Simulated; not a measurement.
# Bands by layer and vacuum level of trilayer T-MgBr2, part 3 of 3

How far below the vacuum do the levels of trilayer T-MgBr2 lie, and where along the normal do they sit?

DFT, PBEsol, plane-wave PAW, default files, scalar-relativistic (the session's first sound run).

So far, gap on the k-mesh (eV): step 2 (relaxing the atoms) 4.49.

## (3) Layer-resolved bands, DOS and potential (continued)

Shapes are the site's partial DOS without matrix elements, which overweights lines from ligand s bands. The intensity by emission energy less the core level's binding energy, zero at the valence-band maximum; read off at these points; values in % of the unpolarised maximum:

```
emission energy less the core level's binding energy (eV)  Br K-beta valence  Br K-beta valence, E along x  Br K-beta valence, E along y  Br K-beta valence, E along z  Br L3-N1  Mg L2,3
                                                   -15.50               1.25                          1.23                          1.23                          1.29      6.55  0.00184
                                                   -15.00               1.37                          1.34                          1.34                          1.44      10.7  0.00344
                                                   -14.50               1.52                          1.47                          1.47                          1.62      20.0   0.0175
                                                   -14.00               1.70                          1.63                          1.63                          1.85      43.7     14.9
                                                   -13.50               1.88                          1.79                          1.79                          2.06      86.0     53.8
                                                   -13.00               2.02                          1.93                          1.93                          2.19      91.5     8.99
                                                   -12.50               2.12                          2.06                          2.06                          2.24      45.0   0.0196
                                                   -12.00               2.25                          2.21                          2.21                          2.32      20.1  0.00309
                                                   -11.50               2.42                          2.40                          2.40                          2.46      10.8  0.00177
                                                   -11.00               2.65                          2.64                          2.64                          2.66      6.62  0.00120
                                                   -10.50               2.93                          2.94                          2.94                          2.92      4.47   9.2e-4
                                                   -10.00               3.28                          3.30                          3.30                          3.25      3.22   7.7e-4
                                                    -9.50               3.71                          3.73                          3.73                          3.66      2.43   6.9e-4
                                                    -9.00               4.23                          4.26                          4.26                          4.16      1.90   6.6e-4
                                                    -8.50               4.87                          4.92                          4.92                          4.78      1.53   6.7e-4
                                                    -8.00               5.68                          5.75                          5.75                          5.56      1.27   7.2e-4
                                                    -7.50               6.72                          6.81                          6.81                          6.55      1.07   8.2e-4
                                                    -7.00               8.08                          8.20                          8.20                          7.85     0.924   9.7e-4
                                                    -6.50               9.91                          10.1                          10.1                          9.59     0.817  0.00123
                                                    -6.00               12.4                          12.7                          12.7                          12.0     0.743  0.00165
                                                    -5.50               16.0                          16.4                          16.4                          15.4     0.705  0.00242
                                                    -5.00               21.4                          21.9                          21.9                          20.4     0.717  0.00401
                                                    -4.50               29.5                          30.2                          30.2                          28.0     0.827  0.00836
                                                    -4.00               41.2                          42.2                          42.2                          39.2      1.20     1.11
                                                    -3.50               55.6                          56.9                          56.9                          53.2      2.07     67.9
                                                    -3.00               69.3                          70.7                          70.7                          66.4      2.57     64.3
                                                    -2.50               79.9                          81.7                          81.7                          76.4      1.76     5.38
                                                    -2.00               89.4                          91.2                          91.2                          85.8      1.12     5.19
                                                    -1.50               97.4                          98.4                          98.4                          95.6     0.870     4.27
                                                    -1.23               99.8                          99.8                          99.8                          99.7     0.782     2.87
                                                    -1.13              100.0                          99.6                          99.6                           101     0.751     2.68
                                                    -1.00               99.6                          98.7                          98.7                           101     0.711     2.67
                                                    -0.93               99.2                          98.0                          98.0                           102     0.689     2.62
                                                    -0.50               90.8                          88.1                          88.1                          96.1     0.554     1.27
                                                     0.00               71.8                          68.7                          68.7                          78.0     0.402   0.0856
                                                     0.50               51.4                          48.9                          48.9                          56.2     0.303  0.00149
                                                     1.00               35.9                          34.2                          34.2                          39.1     0.249   8.5e-4
```

Sums over each group's atoms; left-over states aren't shared out by site. Site centres, by row:

```
       group  element  shell  occupied states  centre of occupied part (eV)  centre up to the window's top (eV)
     layer 1       Br     4s            1.934                        -12.95                               -12.4
     layer 1       Br     4p            5.671                        -1.544                              -1.226
     layer 2       Mg     3s           0.5987                        -6.682                               1.747
     layer 3       Br     4s            1.934                        -12.97                              -12.42
     layer 3       Br     4p             5.67                        -1.594                              -1.281
      middle       Mg     3s           0.6002                        -6.685                               1.737
other layers       Br     4s            7.737                        -12.96                              -12.41
other layers       Br     4p            22.68                        -1.582                              -1.267
other layers       Mg     3s           0.5987                        -6.682                               1.747
```

Shapes are the site's partial DOS without matrix elements, which overweights lines from ligand s bands. Emission peaks, by row:

```
                        line  energy (eV)  height (%)
           Br K-beta valence       -1.102         100
Br K-beta valence, E along x       -1.202       99.82
Br K-beta valence, E along y       -1.202       99.82
Br K-beta valence, E along z      -0.9521       101.5
                    Br L3-N1        -13.2         100
                     Mg L2,3        -13.6       57.99
                     Mg L2,3       -3.252         100
                     Mg L2,3       -1.952       5.357
```

Table of broadened DOS, unweighted empty DOS by E, zero at the valence-band maximum; read off at these points:

E (eV), broadened DOS, unweighted empty DOS (states/eV/cell) and a bar:
```
    3.750       0.00 
    4.000       0.00 
    4.250       0.03 
    4.500       0.11 
    4.750       0.26 #
    5.000       0.64 ###
    5.250       1.73 ########
    5.500       3.32 ###############
    5.750       4.92 ######################
    6.000       6.32 ############################
    6.073       6.52 #############################
    6.250       6.35 ############################
    6.500       5.76 ##########################
    6.750       5.53 #########################
    7.000       5.78 ##########################
    7.250       6.76 ##############################
```

Recipe: projected DOS times atomic cross section and asymmetry factor (linear light, 0° from the polarisation), occupied states only, Fermi edge at 77 K, a Lorentzian width of 0.05 eV growing by 0 eV per eV of binding energy, and a resolution of 0.45 eV. Each atom is damped by exp[−depth/(λ cos θ)], θ = 60° from the normal, λ from the universal curve. Curves are cut 10 eV under the photon energy, above any shell that the free atom's threshold puts out of reach, or at the lower edge of the window: 11.2 eV at 21.2 eV, 15.8 eV at 60 eV, 15.8 eV at 1486.7 eV and 15.8 eV at 5950 eV. A star in tables and legends marks shells that hold the states left over by the projection (1.2 % of the filled ones), a stand-in for orbitals that the files don't project on. Matrix elements of the solid and inelastic losses aren't modelled, nor non-dipole terms, which matter above 3 keV.

Share of each shell in the spectrum's area (%), by photon energy:

```
shell  21.2 eV  60 eV  1486.7 eV  5950 eV
Br 4s      0.0   55.0       35.8     59.2
Br 4p     99.9   40.0       63.4     40.2
Mg 3s      0.1    4.3        0.8      0.6
```

Regions along c: top from 20.6 to 26.9 Å, middle from 13.1 to 17.6 Å.

States with weight above 0.08 nearest the zero at K of the zone, within the window kept, -3.7 to 7.6 eV (levels that the program groups as degenerate share a row):

```
E (eV)  weight, total  weight, top  weight, middle
 -3.05           1.00         0.20            0.40
 -2.82           2.00         0.20            0.98
 -2.64           2.00         0.55            0.06
 -2.46           2.00         0.45            0.76
 -2.12           1.00         0.16            0.46
 -1.95           1.00         0.27            0.01
 -1.81           1.00         0.13            0.45
 -1.10           2.00         0.36            0.73
 -0.80           2.00         0.58            0.05
 -0.53           2.00         0.27            0.81
```

States with weight above 0.08 nearest the zero at Γ of the zone, within the window kept, -3.7 to 7.6 eV (levels that the program groups as degenerate share a row):

```
E (eV)  weight, total  weight, top  weight, middle
 -2.78           1.00         0.23            0.35
 -1.18           1.00         0.20            0.30
 -0.59           1.00         0.29            0.04
 -0.56           2.00         0.15            1.16
 -0.50           2.00         0.48            0.04
 -0.46           2.00         0.38            0.71
 -0.20           2.00         0.33            1.05
 -0.15           2.00         0.57            0.03
 -0.12           2.00         0.29            0.80
 -0.04           1.00         0.14            0.39
```

States with weight above 0.08 nearest the zero at M of the zone, within the window kept, -3.7 to 7.6 eV (levels that the program groups as degenerate share a row):

```
E (eV)  weight, total  weight, top  weight, middle
 -1.40           1.00         0.09            0.55
 -1.31           1.00         0.26            0.02
 -1.22           1.00         0.20            0.39
 -1.13           1.00         0.24            0.29
 -0.81           1.00         0.20            0.20
 -0.70           1.00         0.17            0.47
 -0.70           1.00         0.25            0.10
 -0.69           1.00         0.13            0.49
 -0.58           1.00         0.27            0.02
 -0.49           1.00         0.12            0.45
```

The largest force component on a free atom is 0.066 eV/Å. The relaxation held a dispersion term that this run leaves out, so the two needn't agree; the term doesn't enter the levels.

## (4) With spin–orbit coupling

This step: DFT, PBEsol, plane-wave PAW, default files, with spin-orbit coupling.

Spin–orbit coupling splits and shifts levels of heavy atoms, so the bands are solved again with spinors.

input.yaml

```yaml
crystal:
  lattice:
    - [3.8099999998, 0.0, 0.0]
    - [-1.9049999999, 3.2995567882, 0.0]
    - [0.0, 0.0, 30.65]
  atoms:
    - { symbol: Br, position: [0.3333333333, 0.6666666667, 0.7461801105] }
    - { symbol: Mg, position: [0.0, 0.0, 0.6973753103] }
    - { symbol: Br, position: [0.6666666667, 0.3333333333, 0.6486887163] }
    - { symbol: Br, position: [0.3333333333, 0.6666666667, 0.5487080515] }
    - { symbol: Mg, position: [0.0, 0.0, 0.5] }
    - { symbol: Br, position: [0.6666666667, 0.3333333333, 0.4512919485] }
    - { symbol: Br, position: [0.3333333333, 0.6666666667, 0.3513112837] }
    - { symbol: Mg, position: [0.0, 0.0, 0.3026246897] }
    - { symbol: Br, position: [0.6666666667, 0.3333333333, 0.2538198895] }
kpoints:
  mp_grid: { grid: [12, 12, 1] }
  band_path:
    path:
      - [0.3333333333333, 0.3333333333333, 0.0]
      - [0.0, 0.0, 0.0]
      - [0.5, 0.0, 0.0]
      - [0.3333333333333, 0.3333333333333, 0.0]
    npoints: 20
scf:
  occupations: { method: fermi_dirac, width: 0.02 }
  n_extra_bands: 26
hamiltonian:
  xc: pbesol
  pseudopotentials: { kind: paw_fr }
output:
  forces: true
  write_potential: true
  volumetric_format: []
  fatbands: true
magnetization:
  noncollinear: true
  spin_orbit: true
```

On the command line:

```bash
$ dft run input.yaml --threads 4 --pin off --max-ram 10240MiB --backend cpu --events-out ev --progress --plain --runs-dir out
```

Numbers of over 12 decimals in the logs are rounded to 6 here.

The program printed:

```text
[...]
non-collinear run that drives no moment, with spin-orbit: no starting moment large enough to seed its density (crystal.atoms[].spin), no starting occupations that ask for one, no magnetisation constraint and no magnetic field, so the semilocal B_xc is pinned to zero
Crystal: 9 atoms, lattice volume = 385.311 Å³
Basis set: ecut = 420 eV, 7519 PW (Γ), exchange–correlation on 54×54×432 points (8 copies of the dense FFT grid, shifted against one another)
Bands: 98, of which v1, the nominal top of the filled ones, is band 72 counted from 1 (71 counted from 0)
Symmetry: 12 space group operations + 12 with time reversal
[...]
k-points: 19 of 144
Projection manifold: j_resolved (fully-relativistic pseudo-atomic orbitals)
[...]
SCF iter   1: F=—  HF=-22171.372808 eV  |F-HF|=—  |Δ(HF+E_count)|=         —  Δρ=1.76e-2  dr2=2.03e0  dr2_m=0.00e0 (ungated)  ethr=2.98e-3  |M|=0.00e0 ∫|m|=0.00e0 μB  |m|>n=0.0e0 m-floor=0.0e0 τ_xc=0.0e0  β_m=0.30  ⟨swp⟩=3.0  Hψ=6845  notcnv=0  defer=4
[...]
spin=Noncollinear: Resta preconditioning applied to the charge; magnetization (m_x, m_y, m_z) channels mix plain (no charge-response kernel on spin).
SCF iter   2: F=—  HF=-22170.934853 eV  |F-HF|=—  |Δ(HF+E_count)|=   4.38e-1  Δρ=1.18e-2  dr2=8.33e-1  dr2_m=0.00e0 (ungated)  ethr=2.82e-3  |M|=0.00e0 ∫|m|=0.00e0 μB  |m|>n=0.0e0 m-floor=0.0e0 τ_xc=0.0e0  β_m=0.56  ⟨swp⟩=2.3  Hψ=1181  notcnv=0  defer=18
[...]
SCF iter   8: F=-22170.722892 eV  HF=-22170.722892 eV  |F-HF|=1.39e-8  |Δ(HF+E_count)|=   3.56e-8  Δρ=2.18e-6  dr2=3.27e-8  dr2_m=0.00e0 (ungated)  ethr=1.39e-10  |M|=0.00e0 ∫|m|=0.00e0 μB  |m|>n=0.0e0 m-floor=0.0e0 τ_xc=0.0e0  ⟨swp⟩=18.9  Hψ=8142  notcnv=0
SCF 1 converged in 8 iterations: F = -22170.722892 eV  dr2 = 3.27e-8
[...]
SCF converged after 8 iterations
Magnetization: |M| = 0.0000 μB,  M = (+0.0000, +0.0000, +0.0000) μB
Absolute magnetization: 0.0000 μB (∫|m|)
  site 0: m = (+0.0000, +0.0000, +0.0000) μB, |m| = 0.0000 μB  (R = 1.10 Å)
  site 1: m = (+0.0000, +0.0000, +0.0000) μB, |m| = 0.0000 μB  (R = 1.10 Å)
  site 2: m = (+0.0000, +0.0000, +0.0000) μB, |m| = 0.0000 μB  (R = 1.10 Å)
  site 3: m = (+0.0000, +0.0000, +0.0000) μB, |m| = 0.0000 μB  (R = 1.10 Å)
  site 4: m = (+0.0000, +0.0000, +0.0000) μB, |m| = 0.0000 μB  (R = 1.10 Å)
  site 5: m = (+0.0000, +0.0000, +0.0000) μB, |m| = 0.0000 μB  (R = 1.10 Å)
  site 6: m = (+0.0000, +0.0000, +0.0000) μB, |m| = 0.0000 μB  (R = 1.10 Å)
  site 7: m = (+0.0000, +0.0000, +0.0000) μB, |m| = 0.0000 μB  (R = 1.10 Å)
  site 8: m = (+0.0000, +0.0000, +0.0000) μB, |m| = 0.0000 μB  (R = 1.10 Å)
Free energy (F): -22170.722892 eV
[...]
Internal energy: -22170.722892 eV  (E = F + TS)
E sigma→0 (E₀):  -22170.722892 eV
Fermi energy:    1.198364 eV
[...]
--- Forces (eV/Å), atoms counted from 1 ---
  atom   1  Br     0.00000000     0.00000000     0.06873584
  atom   2  Mg     0.00000000     0.00000000     0.02911143
  atom   3  Br    -0.00000000    -0.00000000     0.01409322
  atom   4  Br     0.00000000     0.00000000    -0.01485818
  atom   5  Mg     0.00000000    -0.00000000     0.00000000
  atom   6  Br    -0.00000000    -0.00000000     0.01485818
  atom   7  Br    -0.00000000     0.00000000    -0.01409322
  atom   8  Mg    -0.00000000    -0.00000000    -0.02911143
  atom   9  Br    -0.00000000    -0.00000000    -0.06873584
  max |Σ_I F_I| component: 9.16e-18 eV/Å
--- Band table (eV; the first three rows and the last of 19) ---
  k-point 0: bands = [... 68 lower, -1.0454, -1.0454, -0.9932, -0.9932, 3.3417, 3.3417, 3.7359, 3.7359, ... 22 higher]
  k-point 1: bands = [... 68 lower, -1.1507, -1.1507, -0.9857, -0.9857, 3.6705, 3.6705, 4.0102, 4.0102, ... 22 higher]
  k-point 2: bands = [... 68 lower, -1.2342, -1.2342, -1.0483, -1.0483, 4.3721, 4.3721, 4.5703, 4.5703, ... 22 higher]
  k-point 18: bands = [... 68 lower, -1.6858, -1.6858, -1.5792, -1.5792, 4.7878, 4.7878, 5.1599, 5.1599, ... 22 higher]
```

The job ended after 4.8 min (4 threads of Arm Neoverse V2, shared host; peak memory 3.3 GiB; 19 min of CPU time).

Numbers from this step:

```
free energy                                                         : -22170.7229 eV
Fermi energy                                                        : 1.198 eV
gap on the k-mesh                                                   : 4.327 eV
gap on the path                                                     : 4.324 eV
least direct gap on the path                                        : 4.335 eV
valence top on path                                                 : 0.003 eV
ionisation potential, upper face                                    : 7.086 eV
upper vacuum level less the lowest empty level (Kohn–Sham affinity) : 2.758 eV
ionisation potential, lower face                                    : 7.086 eV
```

Electronic bands along the path, in eV, zero at the valence-band maximum; v1 is the highest filled band, c1 the lowest empty one:

```
  point     v4     v3     v2     v1
      K  -0.70  -0.70  -0.59  -0.59
halfway  -0.40  -0.40  -0.30  -0.30
      Γ  -0.06  -0.06  -0.01  -0.01
halfway  -0.34  -0.34  -0.19  -0.19
      M  -0.59  -0.59  -0.55  -0.55
halfway  -0.67  -0.67  -0.59  -0.59
      K  -0.70  -0.70  -0.59  -0.59
```

The two runs compared:

```
                                                                quantity  this run  base run  difference
                                   ionisation potential, upper face (eV)    7.0856    7.2137      -0.128
upper vacuum level less the lowest empty level (Kohn–Sham affinity) (eV)    2.7582    2.7608    -0.00260
                                                  gap on the k-mesh (eV)    4.3274    4.4529      -0.126
```

One result that differs is the gap on the k-mesh, 4.33 eV against 4.45 eV.

## (5) Results

| Item | Value |
| --- | --- |
| ionisation potential | 7.21 eV |
| electron affinity (Kohn–Sham) | 2.76 eV |

**Reading.** The valence top of trilayer T-MgBr2 lies 7.21 eV below the vacuum and the lowest empty level 2.76 eV without spin–orbit coupling (7.09 and 2.76 eV with it). The gap on the path is indirect, from a point between K and Γ to Γ. At 21.2 eV the valence spectrum has its highest listed peaks within 10.8 eV at 0.7 eV (Br 4p) and 3.0 eV (Br 4p). At 1486.7 eV the valence spectrum has its highest listed peaks within 13 eV at 0.6 eV (Br 4p) and 3.1 eV (Br 4p), and the deeper Br 4s line at 13.2 eV is higher still. The shell named is the one with most of the intensity, cross sections included, not always the one with most states there. In the main run, from 1486.7 eV towards hard X-rays the Br 4s share grows by 23 points, as its cross section falls more slowly with photon energy than those of the shells it gains on. With spin-orbit coupling on, the ionisation potential moves from 7.21 to 7.09 eV. The in-plane lattice is the parent's, not this functional's own, and band edges are sensitive to such strain. The affinity uses the Kohn–Sham gap, which is too small, so the true affinity is lower and the true ionisation potential usually higher.

[Logs are printed without paths, hosts, clocks, repeated set-up lines and the standing remarks that a program may print on its own settings, such as how far it seeks lower states.]

[Hosts, paths, dates, database ids (printed as entryN), source tags and the programs' standing remarks are cut or masked in the printed files.]

[Maps of the electrostatic potential energy from the program leave out the sawtooth potential of an applied field or a dipole correction, so their vacuum need not be flat; work functions include it.]
